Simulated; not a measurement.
## Be5Pt (F-43m): converging the G0W0 gap

How do accuracy and time trade against each other in G0W0 on Be5Pt (F-43m)?

Program: an electronic-structure code. Level of theory: G0W0 on LDA, plane waves, PAW. Results are calculated unless marked as measured.

This is a report of a sequence of runs, with most program output left out.

**1. The starting structure**

The structure is cubic, space group F-43m (No. 216). Conventional cell: a = 5.963 Å, b = 5.963 Å, c = 5.963 Å, α = 90.00°, β = 90.00°, γ = 90.00°. Nearest to Be lie 12 Be at 2.47 Å and 4 Pt at 2.58 Å. Nearest to Be lie 9 Be at 2.10 to 2.47 Å and 3 Pt at 2.47 Å. Nearest to Pt lie 16 Be at 2.47 to 2.58 Å. Farther neighbours are not listed.

The cell and positions are those that the Materials Project relaxed with its own functionals (PBE, PBE+U or r2SCAN), kept fixed. Spin-orbit coupling is left out unless a step names it.

**2. 138 empty bands, screening to 110 eV**

Now the one-shot GW correction: screening in the RPA, then the self-energy of the levels asked for. This step takes hard PAW files.

input.yaml

```yaml
crystal:
  lattice:
    - [0.0, 2.98130207, 2.98130207]
    - [2.98130207, 0.0, 2.98130207]
    - [2.98130207, 2.98130207, 0.0]
  atoms:
    - { symbol: Be, position: [0.25, 0.25, 0.25] }
    - { symbol: Be, position: [0.62426262, 0.62426262, 0.12721213] }
    - { symbol: Be, position: [0.62426262, 0.12721213, 0.62426262] }
    - { symbol: Be, position: [0.12721213, 0.62426262, 0.62426262] }
    - { symbol: Be, position: [0.62426262, 0.62426262, 0.62426262] }
    - { symbol: Pt, position: [0.0, 0.0, 0.0] }
kpoints:
  mp_grid: { grid: [6, 6, 6] }
hamiltonian:
  xc: lda
  pseudopotentials: { kind: paw, source: dft }
scf:
  occupations: { method: fixed }
gw:
  n_empty_bands: 138
  ecut_chi: 110.0
  qp_bands: [v2, c2]
  qp_kpoints: band_edges
  screening: { model: contour_deformation }
```

Run with:

```
dft run input.yaml --threads 4 --pin off --max-ram 138240MiB --backend cuda --events-out ev --progress --plain --runs-dir out --devices 1 --max-vram 26GiB
```

Wall time 14 s (1 × NVIDIA H100 80GB HBM3 (shared by 3 runs) with 4 threads of AMD EPYC 7R13 (Zen 3), shared host); peak memory 1.4 GiB.

Numbers from this step:

| Quantity | Value |
| --- | --- |
| bands summed | 157 |
| RPA ε∞ on this mesh (eigenvalues) | 23.29, 23.29, 23.29 |
| plane waves in the screening matrix | 137 |
| q-points in the mesh | 216 |
| G0W0 gap on the mesh | 0.6216 eV |
| k of the valence top | 0, 0.1667, -0.1667 |
| k of the conduction bottom | 0.1667, -0.5, -0.3333 |
| starting gap on the mesh | 0.2801 eV |
| Z at the valence top | 0.7870 |
| Z at the conduction bottom | 0.7696 |
| least direct G0W0 gap on the computed points | 1.623 eV |

The gap on the mesh goes from 0.28 eV to 0.62 eV, a correction of +0.34 eV. Between the two edge states, bare exchange in place of the xc potential would open the gap by 3.30 eV, and correlation takes back 2.97 eV.

**3. 315 empty bands, screening to 190 eV**

Another rung: the empty bands reach about as high as the screening cutoff, so the two stay in balance.

input.yaml, as its differences from that of step 2:

```diff
@@ -20,4 +20,4 @@
 gw:
-  n_empty_bands: 138
-  ecut_chi: 110.0
+  n_empty_bands: 315
+  ecut_chi: 190.0
   qp_bands: [v2, c2]
```

Wall time 30 s (1 × NVIDIA H100 80GB HBM3 (shared by 3 runs) with 4 threads); peak memory 1.9 GiB; 53 s of CPU time.

Numbers from this step:

```
bands summed                                 : 334
RPA ε∞ on this mesh (eigenvalues)            : 23.26, 23.26, 23.26
plane waves in the screening matrix          : 331
q-points in the mesh                         : 216
G0W0 gap on the mesh                         : 0.5850 eV
k of the valence top                         : 0, 0.1667, -0.1667
k of the conduction bottom                   : 0.1667, -0.5, -0.3333
starting gap on the mesh                     : 0.2801 eV
Z at the valence top                         : 0.7863
Z at the conduction bottom                   : 0.7680
least direct G0W0 gap on the computed points : 1.593 eV
```

Against the run with 6×6×6 mesh, 138 empty bands, screening to 110 eV, hard PAW files, the gap moves by −0.04 eV.

**4. 533 empty bands, screening to 270 eV**

input.yaml, as its differences from that of step 3:

```diff
@@ -20,4 +20,4 @@
 gw:
-  n_empty_bands: 315
-  ecut_chi: 190.0
+  n_empty_bands: 533
+  ecut_chi: 270.0
   qp_bands: [v2, c2]
```

Elapsed: 64 s, on 1 × NVIDIA H100 80GB HBM3 (shared by 3 runs) with 4 threads; peak memory 2.8 GiB.

Numbers from this step:

| Item | Value |
| --- | --- |
| bands summed | 552 |
| RPA ε∞ on this mesh (eigenvalues) | 23.25, 23.25, 23.25 |
| plane waves in the screening matrix | 531 |
| G0W0 gap on the mesh | 0.5536 eV |
| k of the valence top | 0, 0.1667, -0.1667 |
| k of the conduction bottom | 0, -0.5, -0.5 |
| starting gap on the mesh | 0.2801 eV |
| least direct G0W0 gap on the computed points | 1.571 eV |

Against the run with 6×6×6 mesh, 315 empty bands, screening to 190 eV, hard PAW files, the gap moves by −0.03 eV.

**5. 891 empty bands, screening to 380 eV**

input.yaml, as its differences from that of step 4:

```diff
@@ -20,4 +20,4 @@
 gw:
-  n_empty_bands: 533
-  ecut_chi: 270.0
+  n_empty_bands: 891
+  ecut_chi: 380
   qp_bands: [v2, c2]
```

Elapsed: 2.1 min, on 1 × NVIDIA H100 80GB HBM3 (shared by 3 runs) with 4 threads; peak memory 4.9 GiB.

Numbers from this step:

| Property | Result |
| --- | --- |
| bands summed | 910 |
| RPA ε∞ on this mesh (eigenvalues) | 23.24, 23.24, 23.24 |
| plane waves in the screening matrix | 893 |
| G0W0 gap on the mesh | 0.5053 eV |
| k of the valence top | 0, 0.1667, -0.1667 |
| k of the conduction bottom | 0, -0.5, -0.5 |
| starting gap on the mesh | 0.2801 eV |
| least direct G0W0 gap on the computed points | 1.548 eV |

Against the run with 6×6×6 mesh, 533 empty bands, screening to 270 eV, hard PAW files, the gap moves by −0.05 eV.

**6. Changing the k mesh: 8×8×8 mesh, 138 empty bands, screening to 110 eV, hard PAW files**

A second mesh at equal bands and cutoff isolates the sampling error. Bands and cutoff differ from the step before, so it is read against an earlier run that matches them.

input.yaml, as its differences from that of step 5:

```diff
@@ -13,3 +13,3 @@
 kpoints:
-  mp_grid: { grid: [6, 6, 6] }
+  mp_grid: { grid: [8, 8, 8] }
 hamiltonian:
@@ -20,4 +20,4 @@
 gw:
-  n_empty_bands: 891
-  ecut_chi: 380
+  n_empty_bands: 138
+  ecut_chi: 110.0
   qp_bands: [v2, c2]
```

Wall time 73 s (1 × NVIDIA H100 80GB HBM3 (shared by 3 runs) with 4 threads); peak memory 1.7 GiB; 2.4 min of CPU time.

Numbers from this step:

- bands summed: 157
- RPA ε∞ on this mesh (eigenvalues): 24.74, 24.74, 24.74
- plane waves in the screening matrix: 137
- G0W0 gap on the mesh: 0.4384 eV
- k of the valence top: 0, 0.125, -0.125
- k of the conduction bottom: 0.25, -0.5, -0.25
- starting gap on the mesh: 0.1573 eV
- least direct G0W0 gap on the computed points: 1.104 eV

Against the run with 6×6×6 mesh, 138 empty bands, screening to 110 eV, hard PAW files, the gap moves by −0.18 eV, while the start moved by −0.12 eV. A band edge is found at another k point on this mesh.

**7. Convergence and cost**

Times are wall times on 1 × NVIDIA H100 80GB HBM3 (shared by 3 runs) with 4 threads of AMD EPYC 7R13 (Zen 3), shared host, good to a factor of about two.

| mesh | files | frequency | bands summed | cutoff (eV) | start (eV) | G0W0 (eV) | time | host memory (GiB) |
| --- | --- | --- | --- | --- | --- | --- | --- | --- |
| 6×6×6 | hard PAW | contour deformation | 157 | 110 | 0.280 | 0.622 | 14 s | 1.4 |
| 6×6×6 | hard PAW | contour deformation | 334 | 190 | 0.280 | 0.585 | 30 s | 1.9 |
| 6×6×6 | hard PAW | contour deformation | 552 | 270 | 0.280 | 0.554 | 64 s | 2.8 |
| 6×6×6 | hard PAW | contour deformation | 910 | 380 | 0.280 | 0.505 | 2.1 min | 4.9 |
| 8×8×8 | hard PAW | contour deformation | 157 | 110 | 0.157 | 0.438 | 73 s | 1.7 |

The parts of the quasiparticle energy at the two band edges (eV; QP = start + Σx + Σc − Vxc):

```csv
run,edge,start,Σx,Σc,Vxc,Z,QP
157 bands,valence top,13.22,-14.14,0.42,-13.67,0.79,13.17
157 bands,conduction bottom,13.51,-14.68,-2.54,-17.51,0.77,13.79
334 bands,valence top,13.22,-14.14,0.27,-13.67,0.79,13.02
334 bands,conduction bottom,13.51,-14.68,-2.73,-17.51,0.77,13.60
552 bands,valence top,13.22,-14.14,0.22,-13.67,0.79,12.96
552 bands,conduction bottom,13.50,-17.80,-2.61,-20.43,0.76,13.52
910 bands,valence top,13.22,-14.14,0.19,-13.67,0.79,12.94
910 bands,conduction bottom,13.50,-17.80,-2.69,-20.43,0.76,13.44
```

**8. Outcome**

| Quantity | Value |
| --- | --- |
| 157 bands, 110 eV | 0.622 eV |
| 334 bands, 190 eV | 0.585 eV |
| 552 bands, 270 eV | 0.554 eV |
| 910 bands, 380 eV | 0.505 eV |
| estimated limit in bands and cutoff | 0.43 eV |
| mesh and start | 6×6×6, LDA |

A line in one over the bands through the two highest rungs gives 0.43 eV, −0.07 eV from the top rung; the pair below can't check it, so it is rough. The rungs stand 0.19 eV (157 bands), 0.15 eV (334 bands), 0.12 eV (552 bands) and 0.07 eV (910 bands) from it. From 157 to 910 bands the gap moves by −0.12 eV while the time grows 9.1-fold. On the 8×8×8 mesh in place of 6×6×6 the gap differs by −0.18 eV, of which −0.12 eV is already in the start. The 6×6×6 mesh misses a band edge: on 8×8×8 the LDA gap is 0.16 eV, so these values are not the fundamental gap, which lies some 0.12 eV lower. The 6×6×6 mesh is coarse for this cell (its supercell is 25 Å along the shortest edge). The RPA ε∞ on it, from the LDA start, is 23.24; such meshes misread the long-range screening, most where the gap is narrow. The runs have no spin polarisation. For a closed low-spin shell that is the natural state; where a d or f shell is open it is a constraint, and the gap is then not the crystal's own. With d states at the gap, one-shot GW leans hard on its start. The many-body steps are scalar-relativistic: spin-orbit coupling is not in them.

[Paths, hosts, dates, memory and timing lines, banners, echoed tables and standing remarks are left out of the program output.]

[Logs are printed without paths, hosts, clocks, repeated set-up lines and the standing remarks that a program may print on its own settings, such as how far it seeks lower states.]

[Runs of the session that timed out or met a known fault of the program may be left out.]

[Cells called generated may have been cut or substituted from an entry of the Crystallography Open Database or the Materials Project.]

[Hosts, paths, dates, database ids (printed as entryN), source tags and the programs' standing remarks are cut or masked in the printed files.]
